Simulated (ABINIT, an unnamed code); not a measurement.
# Excitons of NaCl (Fm-3m): kernels and approximations, part 2 of 3

Aim: the absorption spectrum of NaCl (Fm-3m) with electron-hole interaction, and what each part of the kernel does.

ABINIT 10.8.3.22 (patched build) and the unnamed code; PBE and many-body steps on it, plane waves. Known limits of the many-body steps: not at the basis limit; coarse k mesh; bindings not settled in the k mesh.

So far. Step 5 (Excitons): The lowest state lies at 6.602 eV, 1.316 eV under the direct gap. Step 6 (Triplet (no exchange term)): The lowest triplet lies at 6.559 eV; without spin-orbit coupling triplets are dark, so no spectrum is read.

The database entry behind the starting cell differs from later determinations by our own check (an axis about 0.4 % short against later determinations), so it need not match the best structure at ambient conditions.

### Step 7. Beyond Tamm-Dancoff

Level of this step: Bethe-Salpeter equation on PBE with a scissors shift, plane waves, norm-conserving pseudopotentials (ABINIT).

Input file run.abi:

```
acell 3*1.0 Angstrom
rprim 
  0.000000000000 2.810000000000 2.810000000000
  2.810000000000 0.000000000000 2.810000000000
  2.810000000000 2.810000000000 0.000000000000
ntypat 2
znucl 11 17
natom 2
typat 1 2
xred 
  0.000000000000 0.000000000000 0.000000000000
  0.500000000000 0.500000000000 0.500000000000
pp_dirpath "pseudos"
pseudos "Na.upf, Cl.upf"
ecut 38
ngkpt 4 4 4
nshiftk 1
shiftk 0 0 0
kptopt 1
chksymbreak 0
istwfk *1
occopt 1
irdwfk 1
optdriver 99
bs_calctype 1
mbpt_sciss 2.768 eV
bs_loband 6
nband 10
bs_exchange_term 1
bs_coulomb_term 11
bs_coupling 1
bs_algorithm 1
bs_freq_mesh 0 12 0.1 eV
zcut 0.15 eV
ecuteps 3.6
ecutwfn 19
inclvkb 2
irdscr 1
indata_prefix "in"
outdata_prefix "out"
tmpdata_prefix "tmp"
```

Command:

```
$ abinit run.abi > log
```

Numbers of over 12 decimals in the logs are rounded to 6 here.

The program printed:

```text
.Version 10.8.3.22 of ABINIT. v10.8.2 released Aug 2026.

 Symmetries : space group Fm -3 m (#225); Bravais cF (face-center cubic)
[... echo of the input left out ...]
== DATASET  1 ==================================================================
-   mpi_nproc: 1, omp_nthreads: -1 (-1 if OMP is not activated)

--- !DatasetInfo
iteration_state: {dtset: 1, }
dimensions: {natom: 2, nkpt: 8, mband: 10, nsppol: 1, nspinor: 1, nspden: 1, mpw: 1243, }
cutoff_energies: {ecut:  19.0, pawecutdg:  -1.0, }
electrons: {nelect:   1.60000000E+01, charge:   0.00000000E+00, occopt:   1.00000000E+00, tsmear:   1.00000000E-02, }

 Exciton: Calculation of dielectric properties by solving the Bethe-Salpeter equation
 in frequency domain and reciprocal space on a transitions basis set.
 Based on a program developed by L. Reining, V. Olevano, F. Sottile,
 S. Albrecht, and G. Onida. Incorporated in ABINIT by M. Giantomassi.

.Using double precision arithmetic ; gwpc =  8

[... cell and pseudopotentials left out ...]
--------------------------------------------------------------------------------

 ==== K-mesh for the wavefunctions ====
 Number of points in the irreducible wedge :     8
[... list of points left out ...]
 Together with 48 symmetry operations and time-reversal symmetry
 yields    64 points in the full Brillouin Zone.

 ==== Q-mesh for the screening function ====
 Number of points in the irreducible wedge :     8
[... list of points left out ...]
 Together with 48 symmetry operations and time-reversal symmetry
 yields    64 points in the full Brillouin Zone.

 vcoul_init : cutoff-mode = AUXILIARY_FUNCTION
 q-points for optical limit:   1
     1)      0.000010    0.000020    0.000030
 setmesh: FFT mesh size selected  =    24x   24x   24
[...]
q = (  0.000000  0.975876  0.000000) [r.l.u.]
 q = (  0.000000  0.000000  0.975876) [r.l.u.]
 q = (  0.000000  0.845134  0.845134) [r.l.u.]
 q = (  0.845134  0.000000  0.845134) [r.l.u.]
 q = (  0.845134  0.845134  0.000000) [r.l.u.]
 Number of electrons calculated from density =   15.9693; Expected =   16.0000
 average of density, n =  0.053326
 r_s =    1.6481
 omega_plasma =   22.2754 [eV]

. Writing resonant excitonic Hamiltonian on file out_BSR; file size=   0.00 [Gb].
. Writing coupling excitonic Hamiltonian on file out_BSC; file size=   0.00 [Gb].
. Direct diagonalization of the full excitonic Hamiltonian, Matrix size= 768
. Using LAPACK sequential version to solve FHv = ev with H positive definite.
 First excitonic eigenvalue:    6.61 [eV].
 Last  excitonic eigenvalue:   14.44 [eV].

 GW  direct gap       7.92  0.00 [eV]
 EXC direct gap       6.61  0.00 [eV]
 EXC binding energy   1.31  0.00 [eV]

 Excitonic eigenvalues up to the GW energy gap [eV]
385 (  6.61  0.00)
386 (  6.61  0.00)
387 (  6.61  0.00)
388 (  7.86  0.00)
389 (  7.88  0.00)
390 (  7.88  0.00)

 Macroscopic dielectric function:
 omega [eV] <KS_RPA_nlf>  <GW_RPA_nlf>  <BSE>
   0.0000   2.0600   0.0000   1.7943   0.0000   1.9543  -0.0000
   0.1000   2.0602   0.0005   1.7943   0.0002   1.9544   0.0004
   0.2000   2.0607   0.0010   1.7945   0.0004   1.9548   0.0008
[...]
0.8000   2.0707   0.0040   1.7985   0.0016   1.9626   0.0032
   0.9000   2.0735   0.0046   1.7996   0.0018   1.9648   0.0036

 Writing KS-RPA macroscopic dielectric function without local fields to file: out_RPA_NLF_MDF
 Writing GW-RPA macroscopic dielectric function without local fields to file: out_GW_NLF_MDF
 Writing EXC Macroscopic dielectric function to file: out_EXC_MDF

== END DATASET(S) ==============================================================
================================================================================

 -outvars: echo values of variables after computation  --------
           etotal      0.0000000000E+00
            nband          10
             nkpt           8
          spgroup         225
 [... the other variables as echoed above ...]

 Calculation completed.
```

Numbers from this step:

| Property | Result |
| --- | --- |
| direct gap of the transition levels | 7.918 eV |
| transitions in the window | 384 |
| lowest state | 6.61 eV |
| binding of the lowest state below the direct gap | 1.308 eV |
| Coulomb term of one mesh cell | 1.228 eV |

The binding is 1.1 times the screened Coulomb term of one mesh cell (1.23 eV), so it is not shown settled.

The lowest state lies at 6.610 eV, 1.308 eV under the direct gap.

The ε₂ has structure finer than the step of the table below, so its rows give means over 0.5 eV, whole bins alone (the curve runs from 0 to 11.9 eV). Peaks (eV: height): BSE 6.60: 3.83, 7.90: 7.04, 10.00: 4.33, 11.70: 3.14; no electron-hole interaction 9.50: 3.56, 10.30: 3.50, 11.40: 9.28; Kohn-Sham, no shift 6.80: 3.53, 7.50: 3.58, 8.60: 9.25, 10.10: 3.90.

Mean over the three Cartesian directions of q; broadening 0.15 eV; transition window only. Limits: finite bands, cutoff and mesh; coarse k mesh; exciton not shown settled in the k mesh. The ε₂ by photon energy; means over each step:

```tsv
photon energy (eV)	BSE	no electron-hole interaction	Kohn-Sham, no shift
0.5	0.00197	0.00100	0.00250
1.0	0.00401	0.002	0.00513
1.5	0.00627	0.00308	0.00809
2.0	0.00886	0.00425	0.0116
2.5	0.0120	0.00553	0.0160
3.0	0.0160	0.00702	0.0221
3.5	0.0214	0.00876	0.0314
4.0	0.0291	0.0108	0.0488
4.5	0.0412	0.0135	0.104
5.0	0.0631	0.0169	0.593
5.5	0.114	0.0216	0.346
6.0	0.323	0.0285	0.266
6.5	2.20	0.0402	1.43
7.0	0.970	0.0668	1.93
7.5	1.65	0.220	2.54
8.0	4.04	0.670	1.68
8.5	0.812	0.223	5.86
9.0	1.61	0.462	2.86
9.5	1.79	2.34	2.12
10.0	3.48	1.88	2.89
10.5	1.64	2.03	1.90
11.0	1.42	2.87	2.08
11.5	1.90	5.76	0.579
```

### Step 8. RPA with local fields (no direct term)

Edit run.abi of step 7 so:

```diff
@@ -27,8 +27,8 @@
 bs_loband 6
-nband 10
+nband 11
 bs_exchange_term 1
-bs_coulomb_term 11
-bs_coupling 1
-bs_algorithm 1
-bs_freq_mesh 0 12 0.1 eV
+bs_coulomb_term 0
+bs_coupling 0
+bs_algorithm 2
+bs_freq_mesh 0 14 0.1 eV
 zcut 0.15 eV
@@ -38,2 +38,4 @@
 irdscr 1
+bs_haydock_niter 300
+bs_haydock_tol -0.02 0
 indata_prefix "in"
```

Command:

```
$ abinit run.abi > log
```

The program printed:

```text
.Version 10.8.3.22 of ABINIT. v10.8.2 released Aug 2026.

 Symmetries : space group Fm -3 m (#225); Bravais cF (face-center cubic)
[... echo of the input left out ...]
== DATASET  1 ==================================================================
-   mpi_nproc: 1, omp_nthreads: -1 (-1 if OMP is not activated)

--- !DatasetInfo
iteration_state: {dtset: 1, }
dimensions: {natom: 2, nkpt: 8, mband: 11, nsppol: 1, nspinor: 1, nspden: 1, mpw: 1243, }
cutoff_energies: {ecut:  19.0, pawecutdg:  -1.0, }
[...]
0.1000   2.3029   0.0006   1.9881   0.0002   1.9349   0.0002
   0.2000   2.3034   0.0011   1.9883   0.0005   1.9351   0.0004
[...]
0.8000   2.3146   0.0045   1.9929   0.0018   1.9391   0.0016
   0.9000   2.3179   0.0051   1.9942   0.0021   1.9403   0.0018

== END DATASET(S) ==============================================================
================================================================================

 -outvars: echo values of variables after computation  --------
           etotal      0.0000000000E+00
            nband          11
             nkpt           8
          spgroup         225
 [... the other variables as echoed above ...]

 Calculation completed.
```

Numbers from this step:

```yaml
direct_gap_of_the_transition_levels: 7.918 eV
transitions_in_the_window: 576
```

### Step 9. Dielectric constant by perturbation theory

This step: unnamed code; DFT, PBE, linear response to an electric field, plane waves, PAW.

ε∞ sets how strongly the crystal screens. Perturbation theory gives it with local fields and without a sum over empty bands.

Input file input.yaml:

```yaml
crystal:
  lattice:
    - [0.0, 2.81, 2.81]
    - [2.81, 0.0, 2.81]
    - [2.81, 2.81, 0.0]
  atoms:
    - { symbol: Na, position: [0.0, 0.0, 0.0] }
    - { symbol: Cl, position: [0.5, 0.5, 0.5] }
kpoints:
  mp_grid: { grid: [6, 6, 6] }
hamiltonian:
  xc: pbe
scf:
  occupations: { method: fixed }
dielectric: {}
```

Command:

```
$ dft run input.yaml --threads 1 --pin off --max-ram 1382MiB --backend cpu --events-out ev --progress --plain --runs-dir out
```

The program printed:

```text
Engine: dft, aarch64-unknown-linux-gnu
Pseudopotentials: kind: paw
Pseudopotential: Na, paw, valence charge 9, recommended cutoff 420 eV (normal), Na.paw
Pseudopotential: Cl, paw, valence charge 7, recommended cutoff 420 eV (normal), Cl.paw
Functional definition: PBE
  parameter kappa = 0.804
  parameter beta = 0.066725
  exchange = pbe_x(kappa = kappa, mu = beta*pi^2/3)
  correlation = pbe_c(beta = beta)
[...]
site 0:
         1.09530   -0.00000    0.00000
        -0.00000    1.09530   -0.00000
         0.00000    0.00000    1.09530
    site 1:
        -1.09530    0.00000   -0.00000
         0.00000   -1.09530    0.00000
        -0.00000   -0.00000   -1.09530
  Z* charge neutrality: 1.102e-4 e pre-enforcement
  solved inside a basis spanned on kpoints, on 6×6×6 k-points, its susceptibility summed on 10×10×10: ε∞ is read to err by 4.7e-3, Z* by 9.4e-3 e (field_mesh: kpoints solves on kpoints); Z* is corrected for what the basis lacks
[key lines of the parts left out:]
SCF converged after 10 iterations
Free energy (F): -2569.549269 eV
Fermi energy:    1.186340 eV
```

Elapsed: 26 s, on 1 thread; peak memory 0.34 GiB.

The field response gives a mean ε∞ of 2.51, which the model screening below takes as its input.

### Step 10. Model screening

This step: ABINIT 10.8.3.22 (patched build); Bethe-Salpeter equation on PBE with a scissors shift, plane waves, norm-conserving pseudopotentials.

Edit run.abi of step 8 so:

```diff
@@ -29,3 +29,3 @@
 bs_exchange_term 1
-bs_coulomb_term 0
+bs_coulomb_term 21
 bs_coupling 0
@@ -37,3 +37,4 @@
 inclvkb 2
-irdscr 1
+mdf_epsinf 2.51
+irdden 1
 bs_haydock_niter 300
```

Command:

```
$ abinit run.abi > log
```

The program printed:

```text
.Version 10.8.3.22 of ABINIT. v10.8.2 released Aug 2026.

 Symmetries : space group Fm -3 m (#225); Bravais cF (face-center cubic)
[... echo of the input left out ...]
== DATASET  1 ==================================================================
-   mpi_nproc: 1, omp_nthreads: -1 (-1 if OMP is not activated)

--- !DatasetInfo
iteration_state: {dtset: 1, }
dimensions: {natom: 2, nkpt: 8, mband: 11, nsppol: 1, nspinor: 1, nspden: 1, mpw: 1243, }
cutoff_energies: {ecut:  19.0, pawecutdg:  -1.0, }
[...]
0.1000   2.3029   0.0006   1.9881   0.0002   2.1642   0.0004
   0.2000   2.3034   0.0011   1.9883   0.0005   2.1646   0.0008
[...]
0.8000   2.3146   0.0045   1.9929   0.0018   2.1727   0.0033
   0.9000   2.3179   0.0051   1.9942   0.0021   2.1751   0.0037

== END DATASET(S) ==============================================================
================================================================================

 -outvars: echo values of variables after computation  --------
           etotal      0.0000000000E+00
            nband          11
             nkpt           8
          spgroup         225
 [... the other variables as echoed above ...]

 Calculation completed.
```

Numbers from this step:

* direct gap of the transition levels: 7.918 eV
* transitions in the window: 576
* Coulomb term of one mesh cell: 1.149 eV

### Step 11. Empty states on the mesh, 4×4×4 mesh, 22 bands

This step: DFT, PBE, plane waves, norm-conserving pseudopotentials.

Input file run.abi:

```
acell 3*1.0 Angstrom
rprim 
  0.000000000000 2.810000000000 2.810000000000
  2.810000000000 0.000000000000 2.810000000000
  2.810000000000 2.810000000000 0.000000000000
ntypat 2
znucl 11 17
natom 2
typat 1 2
xred 
  0.000000000000 0.000000000000 0.000000000000
  0.500000000000 0.500000000000 0.500000000000
pp_dirpath "pseudos"
pseudos "Na.upf, Cl.upf"
ecut 38
ngkpt 4 4 4
nshiftk 1
shiftk 0.11 0.21 0.31
kptopt 3
chksymbreak 0
iscf -2
irdden 1
istwfk *1
nband 22
nbdbuf 4
tolwfr 1e-09
nstep 60
prtvol 0
indata_prefix "in"
outdata_prefix "out"
tmpdata_prefix "tmp"
```

Command:

```
$ abinit run.abi > log
```

The program printed:

```text
.Version 10.8.3.22 of ABINIT. v10.8.2 released Aug 2026.

 Symmetries : space group Fm -3 m (#225); Bravais cF (face-center cubic)
[... echo of the input left out ...]
== DATASET  1 ==================================================================
-   mpi_nproc: 1, omp_nthreads: -1 (-1 if OMP is not activated)

--- !DatasetInfo
iteration_state: {dtset: 1, }
dimensions: {natom: 2, nkpt: 64, mband: 22, nsppol: 1, nspinor: 1, nspden: 1, mpw: 3377, }
cutoff_energies: {ecut:  38.0, pawecutdg:  -1.0, }
[...]
-1.81703   -0.78524   -0.78520   -0.78520   -0.48528   -0.02369   -0.02062   -0.02023
   0.17512    0.37937    0.38911    0.38954    0.45660    0.46379    0.54152    0.61357
   0.61658    0.62358    0.86849    0.89788    0.90086    0.91931
 prteigrs : prtvol=0 or 1, do not print more k-points.

== END DATASET(S) ==============================================================
================================================================================

 -outvars: echo values of variables after computation  --------
            nband          22
             nkpt          64
          spgroup         225
 [... the other variables as echoed above ...]

 Calculation completed.
```

Numbers from this step:

- gap: 5.316 eV
- k of the valence top: 0.0275, 0.0525, 0.0775
- k of the conduction bottom: 0.0275, 0.0525, 0.0775
- least direct gap: 5.316 eV
- k points computed: 64
- lowest point of the top converged band, above the valence top: 17.52 eV

On this mesh the gap is 5.316 eV.

### Step 12. Shifted k mesh (4×4×4)

This step: Bethe-Salpeter equation on PBE with a scissors shift, plane waves, norm-conserving pseudopotentials.

Edit run.abi of step 11 so:

```diff
@@ -20,10 +20,23 @@
 chksymbreak 0
-iscf -2
+istwfk *1
+occopt 1
+irdwfk 1
+optdriver 99
+bs_calctype 1
+mbpt_sciss 2.768 eV
+bs_loband 6
+nband 11
+bs_exchange_term 1
+bs_coulomb_term 21
+bs_coupling 0
+bs_algorithm 2
+bs_freq_mesh 0 14 0.1 eV
+zcut 0.15 eV
+ecuteps 3
+ecutwfn 19
+inclvkb 2
+mdf_epsinf 2.51
 irdden 1
-istwfk *1
-nband 22
-nbdbuf 4
-tolwfr 1e-09
-nstep 60
-prtvol 0
+bs_haydock_niter 300
+bs_haydock_tol -0.02 0
 indata_prefix "in"
```

Command:

```
$ abinit run.abi > log
```

The program printed:

```text
.Version 10.8.3.22 of ABINIT. v10.8.2 released Aug 2026.

 Symmetries : space group Fm -3 m (#225); Bravais cF (face-center cubic)
[... echo of the input left out ...]
== DATASET  1 ==================================================================
-   mpi_nproc: 1, omp_nthreads: -1 (-1 if OMP is not activated)

--- !DatasetInfo
iteration_state: {dtset: 1, }
dimensions: {natom: 2, nkpt: 64, mband: 11, nsppol: 1, nspinor: 1, nspden: 1, mpw: 1217, }
cutoff_energies: {ecut:  19.0, pawecutdg:  -1.0, }
[...]
0.1000   2.2902   0.0005   1.9806   0.0002   2.2015   0.0004
   0.2000   2.2907   0.0011   1.9808   0.0004   2.2019   0.0009
[...]
0.8000   2.3015   0.0044   1.9853   0.0018   2.2107   0.0036
   0.9000   2.3046   0.0049   1.9866   0.0020   2.2132   0.0040

== END DATASET(S) ==============================================================
================================================================================

 -outvars: echo values of variables after computation  --------
           etotal      0.0000000000E+00
            nband          11
             nkpt          64
          spgroup         225
 [... the other variables as echoed above ...]

 Calculation completed.
```

This step gave:

| Property | Result |
| --- | --- |
| direct gap of the transition levels | 8.084 eV |
| transitions in the window | 576 |
| Coulomb term of one mesh cell | 1.149 eV |

The ε₂ has structure finer than the step of the table below, so its rows give means over 0.5 eV, whole bins alone (the curve runs from 0 to 13.9 eV). Peaks (eV: height): BSE 6.90: 3.75, 7.90: 4.93, 9.20: 2.73, 10.10: 3.65, 10.80: 2.85, 12.60: 3.10; no electron-hole interaction 11.50: 5.83, 13.60: 4.28; Kohn-Sham, no shift 8.70: 5.74, 10.90: 4.31.

Mean over the three Cartesian directions of q; broadening 0.15 eV; transition window only. Limits: finite bands, cutoff and mesh; coarse k mesh; exciton not shown settled in the k mesh. Table of ε₂ by photon energy; means over each step:

```tsv
photon energy (eV)	BSE	no electron-hole interaction	Kohn-Sham, no shift
0.5	0.00220	0.00112	0.00270
1.0	0.00450	0.00226	0.00552
1.5	0.00700	0.00347	0.00866
2.0	0.00982	0.00477	0.0123
2.5	0.0132	0.00619	0.0168
3.0	0.0173	0.00782	0.0227
3.5	0.0227	0.00970	0.0311
4.0	0.0301	0.0119	0.0449
4.5	0.0411	0.0147	0.0764
5.0	0.0590	0.0182	0.284
5.5	0.0934	0.0228	0.567
6.0	0.185	0.0292	0.395
6.5	0.834	0.0393	1.15
7.0	2.39	0.0581	1.91
7.5	1.63	0.118	2.13
8.0	3.65	0.572	2.40
8.5	2.37	0.345	4.71
9.0	1.94	0.753	3.66
9.5	2.33	1.48	2.88
10.0	3.31	1.96	3.73
10.5	2.68	2.28	3.99
11.0	2.54	3.24	4.01
11.5	2.57	5.05	2.36
12.0	2.64	2.72	0.804
12.5	2.95	3.24	0.274
13.0	2.12	3.96	0.132
13.5	0.841	4.12	0.0766
```

### Step 13. Empty states on the mesh, 6×6×6 mesh, 22 bands

This step: DFT, PBE, plane waves, norm-conserving pseudopotentials.

Input file run.abi:

```
acell 3*1.0 Angstrom
rprim 
  0.000000000000 2.810000000000 2.810000000000
  2.810000000000 0.000000000000 2.810000000000
  2.810000000000 2.810000000000 0.000000000000
ntypat 2
znucl 11 17
natom 2
typat 1 2
xred 
  0.000000000000 0.000000000000 0.000000000000
  0.500000000000 0.500000000000 0.500000000000
pp_dirpath "pseudos"
pseudos "Na.upf, Cl.upf"
ecut 38
ngkpt 6 6 6
nshiftk 1
shiftk 0.11 0.21 0.31
kptopt 3
chksymbreak 0
iscf -2
irdden 1
istwfk *1
nband 22
nbdbuf 4
tolwfr 1e-09
nstep 60
prtvol 0
indata_prefix "in"
outdata_prefix "out"
tmpdata_prefix "tmp"
```

Command:

```
$ abinit run.abi > log
```

The program printed:

```text
.Version 10.8.3.22 of ABINIT. v10.8.2 released Aug 2026.

 Symmetries : space group Fm -3 m (#225); Bravais cF (face-center cubic)
[... echo of the input left out ...]
== DATASET  1 ==================================================================
-   mpi_nproc: 1, omp_nthreads: -1 (-1 if OMP is not activated)

--- !DatasetInfo
iteration_state: {dtset: 1, }
dimensions: {natom: 2, nkpt: 216, mband: 22, nsppol: 1, nspinor: 1, nspden: 1, mpw: 3375, }
cutoff_energies: {ecut:  38.0, pawecutdg:  -1.0, }
[...]
-1.81703   -0.78521   -0.78520   -0.78519   -0.48556   -0.02157   -0.02016   -0.01999
   0.17201    0.38328    0.38779    0.38801    0.46036    0.46365    0.53500    0.61338
   0.61473    0.61798    0.86615    0.90969    0.91126    0.92086
 prteigrs : prtvol=0 or 1, do not print more k-points.

== END DATASET(S) ==============================================================
================================================================================

 -outvars: echo values of variables after computation  --------
            nband          22
             nkpt         216
          spgroup         225
 [... the other variables as echoed above ...]

 Calculation completed.
```

Numbers from this step:

| Property | Result |
| --- | --- |
| gap | 5.225 eV |
| k of the valence top | 0.0183, 0.035, 0.0517 |
| k of the conduction bottom | 0.0183, 0.035, 0.0517 |
| least direct gap | 5.225 eV |
| k points computed | 216 |
| lowest point of the top converged band, above the valence top | 17.36 eV |

On this mesh the gap is 5.225 eV.

(Continued in part 3 of 3.)

[Paths, hosts, dates, memory and timing lines, banners, echoed tables and standing remarks are left out of the program output.]

[Logs are printed without paths, hosts, clocks, repeated set-up lines and the standing remarks that a program may print on its own settings, such as how far it seeks lower states.]

[Runs of the session that timed out or met a known fault of the program may be left out.]

[Hosts, paths, dates, database ids (printed as entryN), source tags and the programs' standing remarks are cut or masked in the printed files.]

[G0W0 gaps are taken among the corrected bands and points alone; a level outside them can change the order at an edge.]

[Where the unnamed code stands beside ABINIT at settings called matched, ABINIT's density can come from a denser mesh and the files from another edition; pairs whose starting gaps differed by over 0.03 eV were left out, so agreement reads better than it is.]
